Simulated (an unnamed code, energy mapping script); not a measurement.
# VCl2O monolayer: J from the energies of magnetic orders, part 2 of 2

How strongly do the moments of VCl2O monolayer couple under PBE? The plan is to run several orders and fit a Heisenberg model.

PBE; plane waves, collinear spin, no spin–orbit coupling.

So far. Step 6 (Parallel start in cell C (8 atoms)): The run ends ferromagnetic. For each magnetic atom its energy differs from the parallel run of the first cell by -2.62 meV, an error that one common reference would have brought in. Step 7 (Run 6 (compensated +−; cell C, 8 atoms)): The run ends antiferromagnetic, 1.28 meV a magnetic atom below the parallel order of its cell (energies taken at zero occupation width, not the printed F).

In doubt: warnings of the run leave room for a lower electronic state (step 9), so energies may not be the lowest and differences between runs may mislead.

## Step 8: Run 7 (parallel; cell D, 12 atoms)

A new cell needs its own zero of energy.

input.yaml

```yaml
crystal:
  lattice:
    - [10.92648, 0.0, 0.0]
    - [0.0, 3.517888, 0.0]
    - [0.0, 0.0, 18.329395]
  atoms:
    - { symbol: V, position: [0.166666667, 0.0, 0.5], spin: 2.0 }
    - { symbol: V, position: [0.5, 0.0, 0.5], spin: 2.0 }
    - { symbol: V, position: [0.833333333, 0.0, 0.5], spin: 2.0 }
    - { symbol: Cl, position: [0.166666667, 0.5, 0.409179] }
    - { symbol: Cl, position: [0.5, 0.5, 0.409179] }
    - { symbol: Cl, position: [0.833333333, 0.5, 0.409179] }
    - { symbol: Cl, position: [0.166666667, 0.5, 0.590821] }
    - { symbol: Cl, position: [0.5, 0.5, 0.590821] }
    - { symbol: Cl, position: [0.833333333, 0.5, 0.590821] }
    - { symbol: O, position: [0.0, 0.0, 0.5] }
    - { symbol: O, position: [0.333333333, 0.0, 0.5] }
    - { symbol: O, position: [0.666666667, 0.0, 0.5] }
magnetization:
  spin_polarized: true
kpoints:
  mp_grid: { grid: [3, 7, 1] }
hamiltonian:
  xc: pbe
scf:
  occupations: { method: fermi_dirac, width: 0.05 }
output:
  eigenvalues: true
```

Launch:

```bash
$ dft run input.yaml --threads 4 --pin off --max-ram 8192MiB --backend cpu --events-out ev --progress --plain --runs-dir out
```

Numbers of over 12 decimals in the logs are rounded to 6 here.

Log:

```text
[...]
Crystal: 12 atoms, lattice volume = 704.548 Å³
Basis set: ecut = 420 eV, 13703 PW (Γ)
Bands: 65, of which v1, the nominal top of the filled ones, is band 50 counted from 1 (49 counted from 0)
Symmetry: 24 space group operations
[...]
k-points: 8 of 21
[...]
Starting moments: Σ|m| = 6 μB on 3 of 12 sites
[...]
k-point 0 ↑: bands = [... 46 lower, -4.1706, -4.0843, -3.5406, -3.4566, -3.4566, -2.9715, -2.3031, -1.1166, ... 11 higher]
  k-point 1 ↑: bands = [... 46 lower, -4.3319, -4.2810, -3.1610, -3.1610, -3.1561, -2.8203, -2.4122, -1.1226, ... 11 higher]
  k-point 2 ↑: bands = [... 46 lower, -4.5576, -4.3396, -2.9393, -2.9393, -2.9236, -2.7091, -2.5574, -1.1327, ... 11 higher]
  k-point 7 ↓: bands = [... 46 lower, -4.2636, -4.1274, -1.9517, -1.6499, -1.2336, -1.1891, -0.9203, -0.8705, ... 11 higher]
[key lines of the parts left out:]
SCF converged after 11 iterations
Magnetization: 3.0000 μB (51.0000 up, 48.0000 down)
Free energy (F): -16928.251916 eV
Fermi energy:    -2.842140 eV
```

The job ended after 16 s (4 threads of Arm Neoverse V1, shared host; peak memory 1.7 GiB).

The run ends ferromagnetic. For each magnetic atom its energy differs from the parallel run of the first cell by -1.90 meV, an error that one common reference would have brought in.

## Step 9: Order 8: uncompensated ++−, cell D of 12 atoms

This order reverses 0 of the 2 neighbours at 3.52 Å, 1.33 of the 2 neighbours at 3.64 Å and 2.67 of the 4 neighbours at 5.06 Å, counted for an average magnetic atom.

Changes to input.yaml since step 8:

```diff
@@ -8,3 +8,3 @@
     - { symbol: V, position: [0.5, 0.0, 0.5], spin: 2.0 }
-    - { symbol: V, position: [0.833333333, 0.0, 0.5], spin: 2.0 }
+    - { symbol: V, position: [0.833333333, 0.0, 0.5], spin: -2.0 }
     - { symbol: Cl, position: [0.166666667, 0.5, 0.409179] }
```

Log:

```text
[...]
Crystal: 12 atoms, lattice volume = 704.548 Å³
Basis set: ecut = 420 eV, 13703 PW (Γ)
Bands: 65, of which v1, the nominal top of the filled ones, is band 50 counted from 1 (49 counted from 0)
Symmetry: 8 space group operations
[...]
k-points: 8 of 21
[...]
Starting moments: Σ|m| = 6 μB on 3 of 12 sites
[...]
k-point 0 ↑: bands = [... 46 lower, -4.2175, -4.1056, -3.5141, -3.4583, -2.7685, -2.1734, -1.6928, -1.1238, ... 11 higher]
  k-point 1 ↑: bands = [... 46 lower, -4.3463, -4.2787, -3.1623, -3.1611, -2.6433, -2.2773, -1.3888, -1.1241, ... 11 higher]
  k-point 2 ↑: bands = [... 46 lower, -4.5265, -4.3860, -2.9419, -2.9336, -2.5588, -2.4111, -1.1496, -1.1058, ... 11 higher]
  k-point 7 ↓: bands = [... 46 lower, -4.2453, -4.1075, -2.9713, -2.2500, -1.9806, -1.3989, -1.3580, -0.8839, ... 11 higher]
[key lines of the parts left out:]
SCF converged after 13 iterations
Magnetization: 1.0582 μB (50.0291 up, 48.9709 down)
Free energy (F): -16928.216436 eV
Fermi energy:    -2.810393 eV
```

Wall time 18 s (4 threads); peak memory 1.7 GiB; 70 s of CPU time.

The run ends ferrimagnetic, 9.89 meV a magnetic atom above the parallel order of its cell (energies taken at zero occupation width, not the printed F).

## Step 10: Run 9 (parallel; cell E, 12 atoms)

The parallel order again, as the reference for this cell.

This run holds the same structure in another cell (a 10.926 → 5.064 Å, b 3.518 → 10.554 Å, γ 90.0 → 46.0°).

input.yaml

```yaml
crystal:
  lattice:
    - [3.64216, 3.517888, 0.0]
    - [0.0, 10.553664, 0.0]
    - [0.0, 0.0, 18.329395]
  atoms:
    - { symbol: V, position: [0.5, 0.833333333, 0.5], spin: 2.0 }
    - { symbol: V, position: [0.5, 0.166666667, 0.5], spin: 2.0 }
    - { symbol: V, position: [0.5, 0.5, 0.5], spin: 2.0 }
    - { symbol: Cl, position: [0.5, 0.0, 0.409179] }
    - { symbol: Cl, position: [0.5, 0.333333333, 0.409179] }
    - { symbol: Cl, position: [0.5, 0.666666667, 0.409179] }
    - { symbol: Cl, position: [0.5, 0.0, 0.590821] }
    - { symbol: Cl, position: [0.5, 0.333333333, 0.590821] }
    - { symbol: Cl, position: [0.5, 0.666666667, 0.590821] }
    - { symbol: O, position: [0.0, 0.0, 0.5] }
    - { symbol: O, position: [0.0, 0.333333333, 0.5] }
    - { symbol: O, position: [0.0, 0.666666667, 0.5] }
magnetization:
  spin_polarized: true
kpoints:
  mp_grid: { grid: [7, 4, 1] }
hamiltonian:
  xc: pbe
scf:
  occupations: { method: fermi_dirac, width: 0.05 }
output:
  eigenvalues: true
```

Log:

```text
[...]
Crystal: 12 atoms, lattice volume = 704.548 Å³
Basis set: ecut = 420 eV, 13795 PW (Γ)
Bands: 65, of which v1, the nominal top of the filled ones, is band 50 counted from 1 (49 counted from 0)
Symmetry: 12 space group operations
[...]
k-points: 15 of 28
[...]
Starting moments: Σ|m| = 6 μB on 3 of 12 sites
[...]
k-point 0 ↑: bands = [... 46 lower, -4.1698, -4.0836, -3.5376, -2.9675, -2.9282, -2.9282, -2.3063, -1.1416, ... 11 higher]
  k-point 1 ↑: bands = [... 46 lower, -4.2991, -4.2583, -3.3475, -2.9733, -2.9481, -2.6690, -2.2853, -1.6180, ... 11 higher]
  k-point 2 ↑: bands = [... 46 lower, -4.0749, -4.0749, -3.1165, -3.1165, -2.9673, -2.1496, -2.1496, -2.0741, ... 11 higher]
  k-point 14 ↓: bands = [... 46 lower, -4.2176, -4.1619, -1.6691, -1.5204, -1.4808, -1.4743, -1.4076, -1.0618, ... 11 higher]
[key lines of the parts left out:]
SCF converged after 12 iterations
Magnetization: 3.0000 μB (51.0000 up, 48.0000 down)
Free energy (F): -16928.248899 eV
Fermi energy:    -2.847062 eV
```

Run time: 34 s. Hardware: 4 threads; peak memory 2.1 GiB.

The run ends ferromagnetic. For each magnetic atom its energy differs from the parallel run of the first cell by -0.20 meV, an error that one common reference would have brought in.

## Step 11: Uncompensated ++− start in cell E (12 atoms)

This order reverses 1.33 of the 2 neighbours at 3.52 Å, 1.33 of the 2 neighbours at 3.64 Å and 1.33 of the 4 neighbours at 5.06 Å, counted for an average magnetic atom.

Changes to input.yaml since step 10:

```diff
@@ -8,3 +8,3 @@
     - { symbol: V, position: [0.5, 0.166666667, 0.5], spin: 2.0 }
-    - { symbol: V, position: [0.5, 0.5, 0.5], spin: 2.0 }
+    - { symbol: V, position: [0.5, 0.5, 0.5], spin: -2.0 }
     - { symbol: Cl, position: [0.5, 0.0, 0.409179] }
```

Log:

```text
[...]
Crystal: 12 atoms, lattice volume = 704.548 Å³
Basis set: ecut = 420 eV, 13795 PW (Γ)
Bands: 65, of which v1, the nominal top of the filled ones, is band 50 counted from 1 (49 counted from 0)
Symmetry: 4 space group operations
[...]
k-points: 15 of 28
[...]
Starting moments: Σ|m| = 6 μB on 3 of 12 sites
[...]
k-point 0 ↑: bands = [... 46 lower, -4.2275, -4.1140, -3.3770, -2.9422, -2.7972, -2.1747, -1.2539, -1.1720, ... 11 higher]
  k-point 1 ↑: bands = [... 46 lower, -4.3294, -4.2789, -3.2506, -2.9728, -2.5396, -2.1620, -1.5013, -1.4446, ... 11 higher]
  k-point 2 ↑: bands = [... 46 lower, -4.1290, -4.1030, -3.1301, -3.0299, -2.1834, -2.0861, -1.8711, -1.7594, ... 11 higher]
  k-point 14 ↓: bands = [... 46 lower, -4.2070, -4.1511, -3.0848, -2.0451, -1.9727, -1.5691, -1.5672, -1.3332, ... 11 higher]
[key lines of the parts left out:]
SCF converged after 13 iterations
Magnetization: 1.0103 μB (50.0052 up, 48.9948 down)
Free energy (F): -16928.244426 eV
Fermi energy:    -2.834196 eV
```

The job ended after 34 s (4 threads; peak memory 2.1 GiB).

The run ends ferrimagnetic, 1.90 meV a magnetic atom below the parallel order of its cell (energies taken at zero occupation width, not the printed F).

## Step 12: Mapping onto a Heisenberg model

Each energy difference is a sum of couplings weighted by the pairs that the order reverses. A few near shells are fitted to the differences by least squares. Energies are those extrapolated to zero occupation width, not the free energies F.

The orders that converged (zero: parallel moments in the same cell):

| order | atoms | energy (meV a magnetic atom) | moments (μB) | moments kept as typed | opposed neighbours at 3.52, 3.64, 5.06 Å |
| --- | --- | --- | --- | --- | --- |
| parallel in cell A | 8 | 0.00 | 0.80 | yes | 0, 0, 0 |
| compensated +− in cell A | 8 | -3.20 | 0.73 | yes | 2, 2, 0 |
| parallel in cell B | 8 | 0.00 | 0.80 | yes | 0, 0, 0 |
| compensated +− in cell B | 8 | 13.30 | 0.76 | yes | 0, 2, 4 |
| parallel in cell C | 8 | 0.00 | 0.80 | yes | 0, 0, 0 |
| compensated +− in cell C | 8 | -1.28 | 0.75 | yes | 2, 0, 4 |
| parallel in cell D | 12 | 0.00 | 0.80 | yes | 0, 0, 0 |
| uncompensated ++− in cell D | 12 | 9.89 | 0.72 to 0.79 | yes | 0, 1.33, 2.67 |
| parallel in cell E | 12 | 0.00 | 0.80 | yes | 0, 0, 0 |
| uncompensated ++− in cell E | 12 | -1.90 | 0.71 to 0.76 | yes | 1.33, 1.33, 1.33 |

Couplings from the energies, with E = −Σ J e·e over ordered pairs:

| pair | distance (Å) | neighbours | J (meV) |
| --- | --- | --- | --- |
| V–V | 3.52 | 2 | -2.28 |
| V–V | 3.64 | 2 | 1.48 |
| V–V | 5.06 | 4 | 0.981 |
| V–V | 7.04 | 2 | -0.894 |

These orders cannot tell some unfitted shells from fitted ones: the value at 3.64 Å holds J(3.64) + 2 J(7.92) and the value at 7.04 Å holds J(7.04) − J(7.92); other unfitted shells add to the values wholly or in part.

Adding the shell at 7.28 Å gives -2.2, 1.4, 0.95, -1.2 and 0.38 meV, an exact solve that tests nothing.

Limits of this fit: some orders are gapless and others have a gap; open shells started apart; the parallel runs differ by 2.7 meV between cells, so mesh or basis is not converged.

## Step 13: Beside the first set of runs

The first set of orders, under PBE+U (3.2 eV), took 15 min of CPU time summed over its finished orders (seed run apart), these 11 min.

| quantity | this set | first set |
| --- | --- | --- |
| J at 3.52 Å, meV | -2.28 | 0.325 |
| J at 3.64 Å, meV | 1.48 | 1.46 |
| J at 5.06 Å, meV | 0.981 | 0.120 |
| J at 7.04 Å, meV | -0.894 | -0.0666 |

The coupling that led in the first set goes from 1.46 to 1.48 meV.

## Step 14: What came out

```
lowest order tried                                            : compensated +− in cell A
largest fitted value (a combination of shells), V–V at 3.52 Å : -2.28 meV
```

In words: Of the orders tried, VCl2O monolayer prefers the order “compensated +− in cell A” under PBE, with 2 of 2 neighbours at 3.52 Å, 2 of 2 neighbours at 3.64 Å and 0 of 4 neighbours at 5.06 Å opposed. The coupling at 3.52 Å is -7.0 times that of the first set, at 0.75 times the CPU time. The largest fitted coupling is the V–V pair at 3.52 Å, antiferromagnetic at -2.3 meV, across a ligand at about 93°. The orders also reverse pairs at 7.28, 7.92 and 8.09 Å, which are not fitted, so the fitted values hold their part too. With 5 differences for 4 couplings the fit misses by 0.71 meV at most, which is not small: farther shells, terms beyond the Heisenberg form or the mesh can cause that. In the fitted orders moments change by up to 11 % against the parallel run of the same cell, so the mapping is rough. The fit is in doubt: some orders are gapless and others have a gap, open shells started apart and the parallel runs differ by 2.7 meV between cells, so mesh or basis is not converged. The couplings are then rough, the small ones most of all.

[Logs and program files are shortened in this print: banners, set-up blocks, solver, clock and traceback lines can be left out without a mark of their own.]

[Logs are printed without paths, hosts, clocks, repeated set-up lines and the standing remarks that a program may print on its own settings, such as how far it seeks lower states.]

[Hosts, paths, dates, database ids (printed as entryN), source tags and the programs' standing remarks are cut or masked in the printed files.]

[Where a cell is said to come from a database of computed structures, the database is the Materials Project.]
